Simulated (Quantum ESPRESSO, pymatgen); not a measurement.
# How much do settings move the PBE cell of ZnO (zincite)?, part 2 of 2

A determination of ZnO (zincite) (The Canadian Mineralogist 23 647 1985; from the Crystallography Open Database) has the symmetry P6_3mc by its coordinates and, in the standard setting, a = 3.2494 Å, c = 5.2038 Å, at 293 K. Of 2 other database entries left by a screen for date, conditions and known doubts (one for each paper, copies merged, outliers from papers on other subjects dropped), 1 agrees within 0.3 % on the edges; their volumes differ by -0.8 to 0.0 %. An edge of 3.24945 Å at 298 K is reported in arxiv:0808.0492. The database also has entries of this formula in Fm-3m and F-43m, which weren't examined. The runs start from another database entry of the same phase, one of these (a = 3.2493 Å, c = 5.2057 Å). The calculations give a static lattice, without the thermal and zero-point expansion that the measured cell holds, so a cell somewhat smaller than measured can be the better one. Before PBE is judged against this, how far do numerical settings move its result?

Plane-wave DFT relaxations.

So far. Step 3 (PBE, cutoff 735 eV): PBE, cutoff 735 eV: volume error +3.7 %, against +3.9 % for PBE; the edges move by 0.08 % at most. Step 4 (PBE, k-mesh 7×7×4): PBE, k-mesh 7×7×4: volume error +3.9 %, against +3.9 % for PBE; the edges move by 0.01 % at most.

### Step 5. PBE, cutoff 408 eV

Level of this step: DFT, PBE, plane waves, GBRV 1.5 ultrasoft potentials, scalar-relativistic, no spin, cell and ions relaxed at zero pressure, no thermal or zero-point expansion (Quantum ESPRESSO).

This run takes the base input with another plane-wave cutoff, for wavefunctions and density alike. Stress converges more slowly with the basis than energy does, so cells feel a low cutoff first.

The input, pw.in:

```
&control
  calculation = 'vc-relax'
  pseudo_dir = './'
  outdir = './tmp'
  disk_io = 'none'
  tstress = .true.
  tprnfor = .true.
  forc_conv_thr = 3.89e-04
  etot_conv_thr = 1.0e-4
  nstep = 60
/
&system
  ibrav = 0
  nat = 4
  ntyp = 2
  ecutwfc = 30
  ecutrho = 180
  occupations = 'smearing'
  smearing = 'fd'
  degauss = 0.00367
/
&electrons
  conv_thr = 2.0e-08
  mixing_beta = 0.4
  electron_maxstep = 120
/
&ions
/
&cell
  press_conv_thr = 0.15
/
ATOMIC_SPECIES
  Zn 65.380 zn_pbe_v1.uspp.F.UPF
  O 15.999 o_pbe_v1.2.uspp.F.UPF
CELL_PARAMETERS angstrom
  3.24930800 0.00000000 0.00000000
  -1.62465400 2.81398327 0.00000000
  0.00000000 0.00000000 5.20570900
ATOMIC_POSITIONS crystal
  Zn 0.33333333 0.66666667 0.50000000
  Zn 0.66666667 0.33333333 0.00000000
  O 0.66666667 0.33333333 0.37901000
  O 0.33333333 0.66666667 0.87901000
K_POINTS automatic
  9 9 5 0 0 0
```

Command:

```bash
> OMP_NUM_THREADS=1 mpirun -n 4 pw.x -nk 4 -in pw.in > pw.x.log
```

What it wrote:

```text
[banner, memory and clock lines left out]
Program PWSCF v.7.5 starts

          URL

     Message from routine setup:
     using ibrav=0 with symmetry is DISCOURAGED, use correct ibrav instead

     G-vector sticks info

     bravais-lattice index     =            0
     lattice parameter (alat)  =       6.1403  a.u.
     unit-cell volume          =     321.2099 (a.u.)^3
     number of atoms/cell      =            4
[...]
Total force =     0.000075     Total SCF correction =     0.000004

     Computing stress (Cartesian axis) and pressure

          total   stress  (Ry/bohr**3)                   (kbar)     P=     -310.72
[...]
-0.00000000  -0.00212156   0.00000000           -0.00     -312.09        0.00
   0.00000000   0.00000000  -0.00209367            0.00        0.00     -307.99

     Message from routine punch:
     Nothing written, as per user request (disk_io='none')

     [... timings left out ...]
[key lines of the parts left out:]
!    total energy              =    -987.67163583 Ry
the Fermi energy is    11.1283 ev
convergence has been achieved in  11 iterations
```

It took 35 s on 4 MPI ranks of Arm Neoverse V1, shared host; peak memory 0.26 GiB.

Conventional cell: a = 3.1394 Å (-3.38 %), c = 5.0341 Å (-3.26 %); volume 10.742 Å³ an atom.

The last calculation, on a fresh basis, leaves -31.07 GPa. So large a residue means that the walk and the final basis disagree, and the cell can't be trusted at this setting.

PBE, cutoff 408 eV: volume error -9.7 %, against +3.9 % for PBE; the edges move by 4.95 % at most.

It is left out of the comparison.

### Step 6. PBE, k-mesh 12×12×6

This run takes the base input with another k-mesh, to see whether the cell has converged in Brillouin-zone sampling.

Edit pw.in of step 5 so:

```diff
@@ -15,4 +15,4 @@
   ntyp = 2
-  ecutwfc = 30
-  ecutrho = 180
+  ecutwfc = 40
+  ecutrho = 240
   occupations = 'smearing'
@@ -44,2 +44,2 @@
 K_POINTS automatic
-  9 9 5 0 0 0
+  12 12 6 0 0 0
```

What it wrote:

```text
[banner, memory and clock lines left out]
Program PWSCF v.7.5 starts

          URL

     Message from routine setup:
     using ibrav=0 with symmetry is DISCOURAGED, use correct ibrav instead

     G-vector sticks info

     bravais-lattice index     =            0
     lattice parameter (alat)  =       6.1403  a.u.
     unit-cell volume          =     321.2099 (a.u.)^3
     number of atoms/cell      =            4
[...]
SCF correction compared to forces is large: reduce conv_thr to get better values

     Computing stress (Cartesian axis) and pressure

          total   stress  (Ry/bohr**3)                   (kbar)     P=        1.90
[...]
0.00000000   0.00001152   0.00000000            0.00        1.69        0.00
   0.00000000   0.00000000   0.00001567            0.00        0.00        2.30

     Message from routine punch:
     Nothing written, as per user request (disk_io='none')

     [... timings left out ...]
[key lines of the parts left out:]
!    total energy              =    -987.83066783 Ry
the Fermi energy is     8.6296 ev
convergence has been achieved in  12 iterations
```

Run time: 1.7 min. Hardware: 4 MPI ranks; peak memory 0.34 GiB.

Conventional cell: a = 3.2837 Å (+1.05 %), c = 5.2964 Å (+1.78 %); volume 12.364 Å³ an atom.

PBE, k-mesh 12×12×6: volume error +3.9 %, against +3.9 % for PBE; the edges move by 0.00 % at most.

### Step 7. PBE (QE, PseudoDojo)

Quantum ESPRESSO runs PBE again with another set of potentials, PseudoDojo 0.4.1 norm-conserving, and a cutoff of 1143 eV that wasn't tested.

Edit pw.in of step 6 so:

```diff
@@ -15,4 +15,4 @@
   ntyp = 2
-  ecutwfc = 40
-  ecutrho = 240
+  ecutwfc = 84
+  ecutrho = 336
   occupations = 'smearing'
@@ -32,4 +32,4 @@
 ATOMIC_SPECIES
-  Zn 65.380 zn_pbe_v1.uspp.F.UPF
-  O 15.999 o_pbe_v1.2.uspp.F.UPF
+  Zn 65.380 Zn.upf
+  O 15.999 O.upf
 CELL_PARAMETERS angstrom
@@ -44,2 +44,2 @@
 K_POINTS automatic
-  12 12 6 0 0 0
+  9 9 5 0 0 0
```

What it wrote:

```text
[banner, memory and clock lines left out]
Program PWSCF v.7.5 starts

          URL

     Message from routine setup:
     using ibrav=0 with symmetry is DISCOURAGED, use correct ibrav instead

     G-vector sticks info

     bravais-lattice index     =            0
     lattice parameter (alat)  =       6.1403  a.u.
     unit-cell volume          =     321.2099 (a.u.)^3
     number of atoms/cell      =            4
[...]
SCF correction compared to forces is large: reduce conv_thr to get better values

     Computing stress (Cartesian axis) and pressure

          total   stress  (Ry/bohr**3)                   (kbar)     P=        0.47
[...]
-0.00000000   0.00000307  -0.00000000           -0.00        0.45       -0.00
   0.00000000   0.00000000   0.00000344            0.00        0.00        0.51

     Message from routine punch:
     Nothing written, as per user request (disk_io='none')

     [... timings left out ...]
[key lines of the parts left out:]
!    total energy              =    -902.41953770 Ry
the Fermi energy is     9.5591 ev
convergence has been achieved in  12 iterations
```

Elapsed: 1.7 min, on 4 MPI ranks; peak memory 0.36 GiB; 6.8 min of CPU time.

Conventional cell: a = 3.2819 Å (+1.00 %), c = 5.2781 Å (+1.43 %); volume 12.308 Å³ an atom.

PBE (QE, PseudoDojo): volume error +3.5 %, against +3.9 % for PBE; the edges move by 0.35 % at most; the session doesn't test why.

### Step 8. PBE, cutoff 160 eV

The next run changes the settings shown in the input.

Edit pw.in of step 7 so:

```diff
@@ -9,3 +9,3 @@
   etot_conv_thr = 1.0e-4
-  nstep = 60
+  nstep = 30
 /
@@ -15,4 +15,4 @@
   ntyp = 2
-  ecutwfc = 84
-  ecutrho = 336
+  ecutwfc = 11.8
+  ecutrho = 70.8
   occupations = 'smearing'
@@ -32,4 +32,4 @@
 ATOMIC_SPECIES
-  Zn 65.380 Zn.upf
-  O 15.999 O.upf
+  Zn 65.380 zn_pbe_v1.uspp.F.UPF
+  O 15.999 o_pbe_v1.2.uspp.F.UPF
 CELL_PARAMETERS angstrom
```

What it wrote:

```text
[banner, memory and clock lines left out]
Program PWSCF v.7.5 starts

          URL

     Message from routine setup:
     using ibrav=0 with symmetry is DISCOURAGED, use correct ibrav instead

     G-vector sticks info

     bravais-lattice index     =            0
     lattice parameter (alat)  =       6.1403  a.u.
     unit-cell volume          =     321.2099 (a.u.)^3
     number of atoms/cell      =            4
     number of atomic types    =            2
     number of electrons       =        52.00
     number of Kohn-Sham states=           31
     kinetic-energy cutoff     =      11.8000  Ry
     charge density cutoff     =      70.8000  Ry
     scf convergence threshold =      2.0E-08
     mixing beta               =       0.4000
     number of iterations used =            8  plain     mixing
     energy convergence thresh.=      1.0E-04
     force convergence thresh. =      3.9E-04
     press convergence thresh. =      1.5E-01
     Exchange-correlation= SLA  PW   PBE  PBE
                           (   1   4   3   4   0   0   0)
     nstep                     =           30

     celldm(1)=   6.140302  celldm(2)=   0.000000  celldm(3)=   0.000000
     celldm(4)=   0.000000  celldm(5)=   0.000000  celldm(6)=   0.000000

     crystal axes: (cart. coord. in units of alat)
               a(1) = (   1.000000   0.000000   0.000000 )
               a(2) = (  -0.500000   0.866025   0.000000 )
               a(3) = (   0.000000   0.000000   1.602098 )

     reciprocal axes: (cart. coord. in units 2 pi/alat)
               b(1) = (  1.000000  0.577350 -0.000000 )
               b(2) = (  0.000000  1.154701  0.000000 )
               b(3) = (  0.000000 -0.000000  0.624182 )

     PseudoPot. # 1 for Zn read from file:
     ./zn_pbe_v1.uspp.F.UPF
     Pseudo is Ultrasoft, Zval = 20.0
     Generated by new atomic code, or converted to UPF format
     Using radial grid of  943 points,  6 beta functions with:
                l(1) =   0
                l(2) =   0
                l(3) =   1
[...]
Q(r) pseudized with  8 coefficients,  rinner =    1.100   1.100   1.100
                                                       1.100   1.100

     PseudoPot. # 2 for O  read from file:
     ./o_pbe_v1.2.uspp.F.UPF
     Pseudo is Ultrasoft + core correction, Zval =  6.0
     Generated by new atomic code, or converted to UPF format
     Using radial grid of  737 points,  5 beta functions with:
[...]
l(4) =   1
                l(5) =   2
     Q(r) pseudized with  8 coefficients,  rinner =    0.900   0.900   0.900
                                                       0.900   0.900

     atomic species   valence    mass     pseudopotential
     Zn               20.00    65.38000     Zn( 1.00)
[...]
new conv_thr            =       0.0000000002 Ry

     new unit-cell volume =    120.83073 a.u.^3 (    17.90527 Ang^3 )
     density =     15.09422 g/cm^3

CELL_PARAMETERS (angstrom)
[...]
ATOMIC_POSITIONS (crystal)
[...]
NEW-OLD atomic charge density approx. for the potential
     New effective cutoffs (rho, wfc):  136.19   22.78

     Check: negative core charge=   -0.000027

     per-process dynamical memory:    14.8 Mb

     Self-consistent Calculation

     iteration #  1     ecut=    11.80 Ry     beta= 0.40
     Davidson diagonalization with overlap
     ethr =  1.00E-06,  avg # of iterations =  1.0

     Threshold (ethr) on eigenvalues was too large:
     Diagonalizing with lowered threshold

     Davidson diagonalization with overlap
     ethr =  1.00E-13,  avg # of iterations =  1.0

     End of self-consistent calculation
     [... eigenvalues left out ...]
     the Fermi energy is    37.5877 ev

!    total energy              =    -982.22311801 Ry
     estimated scf accuracy    <          1.4E-11 Ry
     smearing contrib. (-TS)   =      -0.00000000 Ry
     internal energy E=F+TS    =    -982.22311801 Ry

     The total energy is F=E-TS. E is the sum of the following terms:
     one-electron contribution =    -479.46794517 Ry
     hartree contribution      =     302.57540035 Ry
     xc contribution           =    -102.42418257 Ry
     ewald contribution        =    -702.90639063 Ry

     convergence has been achieved in   1 iterations

     Forces acting on atoms (cartesian axes, Ry/au):

[...]
atom    3 type  2   force =     0.00000000   -0.00000000    0.00008322
     atom    4 type  2   force =     0.00000000    0.00000000    0.00008322

     Total force =     0.000166     Total SCF correction =     0.000001

     Computing stress (Cartesian axis) and pressure

          total   stress  (Ry/bohr**3)                   (kbar)     P=        7.77
[...]
-0.00000000   0.00005000  -0.00000000           -0.00        7.35       -0.00
  -0.00000000  -0.00000000   0.00005841           -0.00       -0.00        8.59

     Message from routine bfgs:
     history already reset at previous step: exiting
     Energy error            =      2.9E-07 Ry
     Gradient error          =      8.3E-05 Ry/Bohr
     Cell gradient error     =      8.6E+00 kbar

     bfgs failed after  14 scf cycles and  11 bfgs steps, convergence not achieved
     (criteria: energy <  1.0E-04 Ry, force <  3.9E-04 Ry/Bohr, cell <  1.5E-01 kbar)

     End of BFGS Geometry Optimization

     Final enthalpy           =    -982.2231180142 Ry

     File ./tmp/pwscf.bfgs deleted, as requested
Begin final coordinates
     new unit-cell volume =    120.83073 a.u.^3 (    17.90527 Ang^3 )
     density =     15.09422 g/cm^3

CELL_PARAMETERS (angstrom)
[...]
-1.175505570   2.036036031  -0.000000000
  -0.000000000  -0.000000000   3.740594529

ATOMIC_POSITIONS (crystal)
[...]
O                0.6666666700        0.3333333300        0.3814133154
O                0.3333333300        0.6666666700        0.8814133154
End final coordinates

     Message from routine punch:
     Nothing written, as per user request (disk_io='none')
     Message from routine punch:
     Nothing written, as per user request (disk_io='none')

     [... timings left out ...]
```

The job ended after 15 s (4 MPI ranks; peak memory 0.19 GiB).

No converged result was reached; the numbers in the log don't describe the system.

The fault put into the input: cutoff far too low (ecut = 160).

An incomplete basis adds a spurious (Pulay) stress, which drives the cell away from its true size. The cure is the recommended cutoff or more.

### Step 9. Side by side

```
                 run  Δa (%)  Δc (%)     c/a  ΔV (%)  largest atom shift from the start (Å)  wall time
                 PBE   +1.06   +1.78  1.6130    +3.9                                  0.001       52 s
  PBE, cutoff 735 eV   +0.98   +1.73  1.6135    +3.7                                  0.000       86 s
   PBE, k-mesh 7×7×4   +1.06   +1.78  1.6129    +3.9                                  0.001       37 s
 PBE, k-mesh 12×12×6   +1.05   +1.78  1.6130    +3.9                                  0.001    1.7 min
PBE (QE, PseudoDojo)   +1.00   +1.43  1.6082    +3.5                                  0.003    1.7 min
```

The measured c/a is 1.6015. Shifts are changes of fractional coordinates times the final cell. Quantum ESPRESSO times are on 4 MPI ranks of Arm Neoverse V1, shared host.

### Step 10. Summary of results

* measured volume: 11.896 Å³ an atom
* PBE, base settings: 12.365 Å³ an atom (+3.9 %)
* range over the runs of the table: +3.5 to +3.9 %

**Reading.** Among the runs of the table, settings and potentials move the PBE volume by 0.5 points at most (PBE (QE, PseudoDojo)) and single edges by 0.35 %, against a volume error of +3.9 % in the base run. A denser mesh and a higher cutoff move no edge by more than 0.08 %. With other potentials the volume differs by -0.5 points (PBE (QE, PseudoDojo)); their own cutoffs and meshes weren't tested, so this compares set-ups and not programs. Thermal and zero-point motion add to the measured volume, from a few tenths of a percent in stiff or open networks to a few percent in soft salts, soft metals and crystals of the lightest elements. A static lattice lacks it, so the fair target lies below the measured volume, by an amount that wasn't calculated. The other entries differ from the reference by up to 0.8 % in volume. The series held 9 more runs that this account leaves out, of which 1 used unsound settings on purpose. Their results may lie outside the ranges given here.

[Logs are printed without paths, hosts, clocks, repeated set-up lines and the standing remarks that a program may print on its own settings, such as how far it seeks lower states.]

[Hosts, paths, dates, database ids (printed as entryN), source tags and the programs' standing remarks are cut or masked in the printed files.]

[Quantum ESPRESSO's closing line is left out.]
